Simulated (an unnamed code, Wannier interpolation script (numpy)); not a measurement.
# Strain and the Hall conductivities of RuN, part 2 of 2

How sensitive is the Hall response of RuN to the lattice?

unnamed code; PBE, plane waves, spinors with spin–orbit coupling; Wannier interpolation.

So far, spin Hall conductivity: step 4 (Berry-phase sums) -32.

**7. Berry-phase sums**

Level of this step: Wannier interpolation of PBE plane-wave DFT on spinors with spin-orbit coupling, PAW potentials; rigid bands, intrinsic parts (Wannier interpolation script (numpy)).

The script again builds its own model from the overlaps and sums it.

Input file berry.in:

```
seed = w
model = projections
fermi_energy = 16.86339
temperature = 100
threads = 2
electrons = 13
meshes = 30 30 30  65 65 65  95 95 95
reduce_mesh = true
outer_window = -0.22 31.25
frozen_window = -0.22 19.86
subspace_iterations = 15
spread_steps = 150
start = atomic
broadening = 0.1
plane = -0.5 -0.5 -0.0  1 0 0  0 1 0
plane_points = 61
node_window = 0.2
node_mesh = 14
bands_file = bands.tsv
path = 0 0 0  -0.5 -0.5 0  -0.375 -0.375 0.25  -0.375 -0 0.375  0 0 0  0 0 0.5
check_window = 1.5
```

Run with:

```
> python berry.py berry.in
```

Numbers of over 12 decimals in the logs are rounded to 6 here.

Log:

```text
Wannier interpolation of Berry-phase quantities

 bands 34, functions 20, k-points 125 (5 5 5), neighbours 8
 states in the outer window: 20 to 24; frozen: 12 to 18
 subspace: Omega_I = 17.8950 A^2 after 15 iterations; least singular value of the projections 2.57e-01; spread descent 19 steps; share on the trial orbitals 0.9910
 total spread 22.4179 A^2
   n      centre (A)                     spread (A^2)
   1    0.0000    0.0000    0.0000     3.3733
   2    0.0000    0.0000    0.0000     3.3733
   3    0.0000    0.0000    0.0000     0.8772
   4    0.0000    0.0000    0.0000     0.8772
   5    0.0000    0.0000    0.0000     0.9305
   6    0.0000    0.0000    0.0000     0.9305
[...]
sums are averaged over 48 operations of the point group (24 with time reversal)
 Fermi level of the model for 13 electrons at 100 K: 16.8411 eV (-22 meV from the typed one)

 bands on the path within 1.5 eV of the Fermi level: miss against the run's own, r.m.s. 9.3 meV, largest 28 meV (598 levels)
 model ready after 4 s

 anomalous Hall conductivity at the Fermi level (S/cm)
   mesh            T = 0: yz          zx          xy    |  T: yz          zx          xy       seconds   points summed
   30   30   30          0.0         0.0         0.0  |         0.0         0.0         0.0      10.2     27000
   65   65   65          0.0         0.0         0.0  |         0.0         0.0         0.0       4.0     10500
   95   95   95          0.0         0.0         0.0  |         0.0         0.0         0.0      11.6     27500
 mesh 30 30 30: spin Hall z:xy x:yz y:zx     -41.4     -41.4     -41.4; orbital    1979.9    1979.9    1979.9; Nernst   0.000   0.000   0.000
 mesh 65 65 65: spin Hall z:xy x:yz y:zx     -57.8     -57.8     -57.8; orbital    1982.1    1982.1    1982.1; Nernst   0.000   0.000   0.000
 mesh 95 95 95: spin Hall z:xy x:yz y:zx     -32.2     -32.2     -32.2; orbital    1982.0    1982.0    1982.0; Nernst   0.000   0.000   0.000
 largest part removed by the averaging on the shifted mesh 30 30 30 (noise of model and mesh): ahc 29, shc 48, ohc 12

 at the Fermi level, T = 100 K: states below 13.000, density of states 1.229 /eV a cell
[...]
plasma energies xx yy zz (eV):    5.781    5.781    5.781
[...]
spin Hall conductivity ((hbar/e) S/cm); rows current, columns field
   x         0.0        0.0        0.0
             0.0        0.0      -32.2
             0.0       32.2        0.0
   y         0.0        0.0       32.2
             0.0        0.0        0.0
           -32.2        0.0        0.0
   z         0.0      -32.2        0.0
            32.2        0.0        0.0
             0.0        0.0        0.0
 orbital (atom-centred) Hall conductivity ((hbar/e) S/cm); rows current, columns field
   x         0.0        0.0        0.0
             0.0        0.0     1982.0
             0.0    -1982.0        0.0
   y         0.0        0.0    -1982.0
             0.0        0.0        0.0
          1982.0        0.0        0.0
   z         0.0     1982.0        0.0
         -1982.0        0.0        0.0
             0.0        0.0        0.0
[...]
curvature map on 61 x 61 points: largest |Omega| x y z (A^2)        9.2        9.2        0.0

 touching points of neighbouring bands within 0.2 eV: 30 found (4 s; the search isn't exhaustive)
    k (fractional)              lower band  E-EF (eV)  Chern number
  -0.1289  -0.1289   0.2955       13      -0.027 line or unresolved
   0.1570   0.1570  -0.2786       13      -0.104 line or unresolved
  -0.1150  -0.4197   0.0000       13       0.001 line or unresolved
  -0.4197  -0.1150   0.0000       13       0.001 line or unresolved
  -0.3830  -0.0045   0.0000       13       0.131 line or unresolved
  -0.0045  -0.3830   0.0000       13       0.131 line or unresolved
   0.4317   0.4317   0.2837       13      -0.076 line or unresolved
   0.4367   0.1593   0.0000       13      -0.112 line or unresolved
   0.1593   0.4367   0.0000       13      -0.112 line or unresolved
   0.0000  -0.3852   0.0000       13       0.087 line or unresolved
  -0.3852   0.0000   0.0000       13       0.087 line or unresolved
   0.0785   0.0785  -0.3302       13       0.050 line or unresolved
   0.2349  -0.1969  -0.4319       13      -0.199 line or unresolved
  -0.1969   0.2349  -0.4319       13      -0.199 line or unresolved
   0.2348  -0.4320  -0.1972       13      -0.200 line or unresolved
  -0.4320   0.2348  -0.1972       13      -0.200 line or unresolved
  -0.4320  -0.1971   0.2348       13      -0.200 line or unresolved
  -0.1971  -0.4320   0.2348       13      -0.200 line or unresolved
   0.3332  -0.2349  -0.4319       13      -0.199 line or unresolved
  -0.2349   0.3332  -0.4319       13      -0.199 line or unresolved
  -0.2348  -0.4320   0.3332       13      -0.200 line or unresolved
  -0.4320  -0.2348   0.3332       13      -0.200 line or unresolved
   0.3332  -0.4320  -0.2348       13      -0.200 line or unresolved
  -0.4320   0.3332  -0.2348       13      -0.200 line or unresolved
   0.4320   0.2348  -0.3332       13      -0.200 line or unresolved
   0.2348   0.4320  -0.3332       13      -0.200 line or unresolved
  -0.3332   0.2349   0.4319       13      -0.199 line or unresolved
   0.2349  -0.3332   0.4319       13      -0.199 line or unresolved
  -0.3332   0.4320   0.2348       13      -0.200 line or unresolved
   0.4320  -0.3332   0.2348       13      -0.200 line or unresolved

 done after 37 s
```

Elapsed: 37 s, on 2 threads of Arm Neoverse V2, shared host; peak memory 0.25 GiB.

Counting electrons on the dense mesh moves the Fermi energy by -22 meV from the typed one; the mesh and smearing of the self-consistent run and the miss of the model all enter. All sums of the script use the moved value.

The model follows the run's bands within 1.5 eV of the Fermi energy to 9.3 meV r.m.s. and 28 meV at worst, inside the 50 and 400 meV that were set as limits.

On the meshes from coarse to fine the spin Hall component z:xy at 100 K reads -41, -58 and -32 (hbar/e) S/cm. The last step changes it by about 80 %, so the sum is not converged.

**8. The state with spin–orbit coupling, the unnamed code**

The cell is changed (axial strain +0.080, counted from the unstrained cell), and the chain is run anew.

The cell differs from the one that the last finished run ended in (a 3.195 → 3.301 Å, b 3.195 → 3.106 Å, c 3.195 → 3.301 Å, α 60.0 → 61.9°, β 60.0 → 56.1°, γ 60.0 → 61.9°).

Input file input.yaml:

```yaml
crystal:
  lattice:
    - [0.0, 2.46470796, 2.19598735]
    - [2.19598735, 0.0, 2.19598735]
    - [2.19598735, 2.46470796, 0.0]
  atoms:
    - { symbol: Ru, position: [0.0, 0.0, 0.0] }
    - { symbol: "N", position: [0.75, 0.75, 0.75] }
kpoints:
  mp_grid: { grid: [8, 8, 8] }
  band_path:
    path:
      - [0.0, 0.0, 0.0]
      - [0.5, 0.5, 0.0]
      - [0.75, 0.5, 0.25]
      - [0.5, 0.0, 0.0]
      - [0.0, 0.0, 0.0]
      - [0.5, 0.0, 0.5]
    npoints: 15
scf:
  occupations: { method: fermi_dirac, width: 0.05 }
  n_extra_bands: 9
  max_iter: 120
hamiltonian:
  xc: pbe
magnetization:
  noncollinear: true
  spin_orbit: true
output:
  write_bands: true
  eigenvalues: true
checkpoint:
  write: ck
```

Run with:

```
> dft run input.yaml --threads 2 --pin off --max-ram 5120MiB --backend cpu --events-out ev --progress --plain --runs-dir out
```

Log:

```text
[...]
Crystal: 2 atoms, lattice volume = 23.771 Å³
Basis set: ecut = 420 eV, 477 PW (Γ)
Bands: 30, of which v1, the nominal top of the filled ones, is band 21 counted from 1 (20 counted from 0)
Symmetry: 8 space group operations + 8 with time reversal
[...]
k-points: 59 of 512 (time reversal used)
Projection manifold: j_resolved (fully-relativistic pseudo-atomic orbitals)
[...]
k-point 0: bands = [... 17 lower, 13.9358, 15.0186, 15.0186, 17.6010, 17.6010, 19.7208, 19.7208, 20.6190, ... 5 higher]
  k-point 1: bands = [... 17 lower, 13.9585, 14.8675, 14.9066, 18.1517, 18.1785, 19.5471, 19.5830, 20.3782, ... 5 higher]
  k-point 2: bands = [... 17 lower, 14.1630, 14.6729, 14.7401, 17.7535, 17.8284, 19.8268, 19.9601, 19.9969, ... 5 higher]
  k-point 58: bands = [... 17 lower, 12.9746, 15.6326, 15.6326, 15.7421, 15.7421, 16.6555, 16.6555, 16.7185, ... 5 higher]
[key lines of the parts left out:]
SCF converged after 8 iterations
Magnetization: |M| = 0.0000 μB,  M = (+0.0000, +0.0000, +0.0000) μB
Free energy (F): -6263.715345 eV
Fermi energy:    16.275409 eV
```

It took 13 s on 2 threads; peak memory 0.37 GiB; 25 s of CPU time.

Read from the output:

* Fermi energy: 16.28 eV

The run, held to time reversal, converged; its Fermi energy lies at 16.28 eV on this program's zero.

**9. The Wannier set**

The Wannier step is made anew for this run.

Trial orbitals: Ru 5s, Ru 4d, N 2s and N 2p (20 spinor functions). The windows are counted from the Fermi energy of the run before: outer to 14.9 eV above it, frozen to 3.0 eV.

input.yaml, the sections that differ from step 8:

```yaml
kpoints:
  mp_grid: { grid: [8, 8, 8] }
checkpoint:
  read: ck
output:
  wannier:
    kmesh: [5, 5, 5]
    projections:
      - { species: Ru, l: s, shell: 5 }
      - { species: Ru, l: d, shell: 4 }
      - { species: "N", l: s, shell: 2 }
      - { species: "N", l: p, shell: 2 }
    seedname: w
    disentanglement: { window: [-0.66, 31.16], frozen_window: [-0.66, 19.28] }
# crystal, scf, hamiltonian, magnetization: as in step 8
```

Log:

```text
[...]
Crystal: 2 atoms, lattice volume = 23.771 Å³
Basis set: ecut = 420 eV, 477 PW (Γ)
Bands: 30, of which v1, the nominal top of the filled ones, is band 21 counted from 1 (20 counted from 0)
Symmetry: 8 space group operations + 8 with time reversal
[...]
k-points: 59 of 512 (time reversal used)
Projection manifold: j_resolved (fully-relativistic pseudo-atomic orbitals)
[...]
k-point 0: bands = [... 17 lower, 13.9358, 15.0186, 15.0186, 17.6011, 17.6011, 19.7208, 19.7208, 20.6190, ... 5 higher]
  k-point 1: bands = [... 17 lower, 13.9585, 14.8675, 14.9066, 18.1518, 18.1786, 19.5471, 19.5831, 20.3783, ... 5 higher]
  k-point 2: bands = [... 17 lower, 14.1630, 14.6729, 14.7401, 17.7536, 17.8284, 19.8268, 19.9601, 19.9969, ... 5 higher]
  k-point 58: bands = [... 17 lower, 12.9747, 15.6326, 15.6326, 15.7421, 15.7421, 16.6556, 16.6556, 16.7185, ... 5 higher]
[key lines of the parts left out:]
SCF converged after 3 iterations
Magnetization: |M| = 0.0000 μB,  M = (+0.0000, +0.0000, +0.0000) μB
Free energy (F): -6263.715345 eV
Fermi energy:    16.275423 eV
```

Elapsed: 8 s, on 2 threads; peak memory 0.41 GiB; 15 s of CPU time.

The run wrote the overlaps, projections and energies for the next step.

**10. Interpolation on dense meshes**

The script again builds its own model from the overlaps and sums it.

Input file berry.in:

```
seed = w
model = projections
fermi_energy = 16.27541
temperature = 100
threads = 2
electrons = 13
meshes = 25 25 25  55 55 55  80 80 80
reduce_mesh = true
outer_window = -0.66 30.44
frozen_window = -0.66 19.28
subspace_iterations = 15
spread_steps = 150
start = atomic
broadening = 0.2
plane = -0.0 -0.5 -0.5  0 1 0  0 0 1
plane_points = 61
node_window = 0.2
node_mesh = 14
bands_file = bands.tsv
path = 0 0 0  0.5 0.5 -0  0.75 0.5 0.25  0.5 0 0  0 0 0  0.5 0 0.5
check_window = 1.5
```

Run with:

```
> python berry.py berry.in
```

Log:

```text
Wannier interpolation of Berry-phase quantities

 bands 34, functions 20, k-points 125 (5 5 5), neighbours 10
 states in the outer window: 22 to 25; frozen: 14 to 18
 subspace: Omega_I = 17.7353 A^2 after 15 iterations; least singular value of the projections 2.27e-01; spread descent 25 steps; share on the trial orbitals 0.9893
 total spread 22.2640 A^2
   n      centre (A)                     spread (A^2)
   1    0.0000    0.0000    0.0000     3.1955
   2    0.0000    0.0000    0.0000     3.1955
   3    0.0000    0.0000    0.0000     0.8850
   4    0.0000    0.0000    0.0000     0.8850
   5    0.0000    0.0000    0.0000     0.9502
   6    0.0000    0.0000    0.0000     0.9502
[...]
sums are averaged over 16 operations of the point group (8 with time reversal)
 Fermi level of the model for 13 electrons at 100 K: 16.2820 eV (+7 meV from the typed one)

 bands on the path within 1.5 eV of the Fermi level: miss against the run's own, r.m.s. 20.0 meV, largest 177 meV (660 levels)
 model ready after 6 s

 anomalous Hall conductivity at the Fermi level (S/cm)
   mesh            T = 0: yz          zx          xy    |  T: yz          zx          xy       seconds   points summed
   25   25   25          0.0         0.0         0.0  |         0.0         0.0         0.0       6.5     15625
   55   55   55          0.0         0.0         0.0  |         0.0         0.0         0.0      11.6     15750
   80   80   80          0.0         0.0         0.0  |         0.0         0.0         0.0      24.2     43625
 mesh 25 25 25: spin Hall z:xy x:yz y:zx     414.2    -507.0     180.6; orbital    2070.9    2427.8    1201.2; Nernst   0.000   0.000   0.000
 mesh 55 55 55: spin Hall z:xy x:yz y:zx     421.0    -524.1     197.8; orbital    2071.6    2430.5    1202.8; Nernst   0.000   0.000   0.000
 mesh 80 80 80: spin Hall z:xy x:yz y:zx     425.5    -489.5     183.1; orbital    2071.3    2429.7    1199.4; Nernst   0.000   0.000   0.000
 largest part removed by the averaging on the shifted mesh 25 25 25 (noise of model and mesh): ahc 6, shc 71, ohc 8

 at the Fermi level, T = 100 K: states below 12.999, density of states 1.118 /eV a cell
[...]
plasma energies xx yy zz (eV):    5.421    5.756    5.421
[...]
spin Hall conductivity ((hbar/e) S/cm); rows current, columns field
   x         0.0        0.0        0.0
             0.0        0.0     -489.5
             0.0     -425.5        0.0
   y         0.0        0.0     -183.1
             0.0        0.0        0.0
           183.1        0.0        0.0
   z         0.0      425.5        0.0
           489.5        0.0        0.0
             0.0        0.0        0.0
 orbital (atom-centred) Hall conductivity ((hbar/e) S/cm); rows current, columns field
   x         0.0        0.0        0.0
             0.0        0.0     2429.7
             0.0    -2071.3        0.0
   y         0.0        0.0    -1199.4
             0.0        0.0        0.0
          1199.4        0.0        0.0
   z         0.0     2071.3        0.0
         -2429.7        0.0        0.0
             0.0        0.0        0.0
 Berry curvature dipole D_ab:  -0.0471   0.0000   0.0000   0.0000   0.0000   0.0000   0.0000   0.0000   0.0471

[...]
curvature map on 61 x 61 points: largest |Omega| x y z (A^2)        8.0       17.6        9.4

 touching points of neighbouring bands within 0.2 eV: 0 found (1 s; the search isn't exhaustive)
    k (fractional)              lower band  E-EF (eV)  Chern number

 done after 51 s
```

Run time: 51 s. Hardware: 2 threads; peak memory 0.24 GiB.

The model follows the run's bands within 1.5 eV of the Fermi energy to 20 meV r.m.s. and 177 meV at worst, inside the 50 and 400 meV that were set as limits.

On the meshes from coarse to fine the spin Hall component z:xy at 100 K reads 414, 421 and 426 (hbar/e) S/cm. The last step changes it by about 1 %, so at the Fermi energy the sum has settled for this model.

**11. The runs together**

```
                 run  spin Hall conductivity ((hbar/e) S/cm)  miss along the path near the Fermi energy, r.m.s. (eV)  core-minutes
          unstrained                                     -32                                                 0.00806           2.6
volume strain -0.030                                     -32                                                 0.00925           1.6
 axial strain +0.080                                     426                                                  0.0200           2.4
```

The runs together, line z:xy. Table of spin Hall conductivity, z:xy by shift of the Fermi energy, zero at the neutral filling; values in (hbar/e) S/cm:

```csv
shift of the Fermi energy (eV),unstrained,volume strain -0.030,axial strain +0.080
-1.50,-796,-819,-405
-1.35,-897,-905,399
-1.20,-609,-435,340
-1.05,-65.9,-86,423
-0.95,-95.8,-104,302
-0.80,-82.8,-78.9,176
-0.65,-36.6,-31.5,162
-0.50,17.8,47.2,48.9
-0.35,360,370,226
-0.20,210,190,363
-0.05,14.8,4.6,419
0.00,-32.1,-32.2,426
0.05,-71.9,-90.7,400
0.20,-185,-216,365
0.35,-183,-235,161
0.50,-174,-158,291
0.65,-58.7,-81.2,474
0.80,92.7,26.8,548
0.95,332,221,483
1.05,421,378,491
1.20,564,499,517
1.35,702,623,551
1.50,699,699,359
```

The three components z:xy, x:yz and y:zx, in (ħ/e) S/cm:

```csv
run,z:xy,x:yz,y:zx
unstrained,-32,-32,-32
volume strain -0.030,-32,-32,-32
axial strain +0.080,426,-490,183
```

**12. What came out**

```json
{"spin Hall conductivity z:xy, unstrained": "-32 (hbar/e) S/cm, in doubt", "spin Hall conductivity z:xy, volume strain -0.030": "-32 (hbar/e) S/cm, in doubt", "spin Hall conductivity z:xy, axial strain +0.080": "426 (hbar/e) S/cm"}
```

**Reading.** The component that moves most, z:xy, spans -32 to 426 (ħ/e) S/cm over the 3 runs whose values stand. Atoms moved with the cell and were not relaxed. In doubt for unstrained: the spin Hall value (not converged in the mesh; on the coarsest mesh the averaging over the point group removed a part that isn't small against it). In doubt for volume strain -0.030: the spin Hall value (not converged in the mesh; on the coarsest mesh the averaging over the point group removed a part that isn't small against it). Some of the Wannier steps also ran the program's own minimisation, which adds to their cost and isn't used in the sums. Axial strain changes the main axis by the stated share at fixed volume. Only the intrinsic part is computed; wherever there are carriers, scattering adds side-jump and skew parts of either sign. The cell comes from a database of computed structures and need not be a phase that has been made.

[Logs and program files are shortened in this print: banners, set-up blocks, solver, clock and traceback lines can be left out without a mark of their own.]

[Logs are printed without paths, hosts, clocks, repeated set-up lines and the standing remarks that a program may print on its own settings, such as how far it seeks lower states.]

[Hosts, paths, dates, database ids (printed as entryN), source tags and the programs' standing remarks are cut or masked in the printed files.]

[Where a cell is said to come from a database of computed structures, the database is the Materials Project.]

[Lattice constants of own cells that a recipe calls measured were typed without a cited source.]
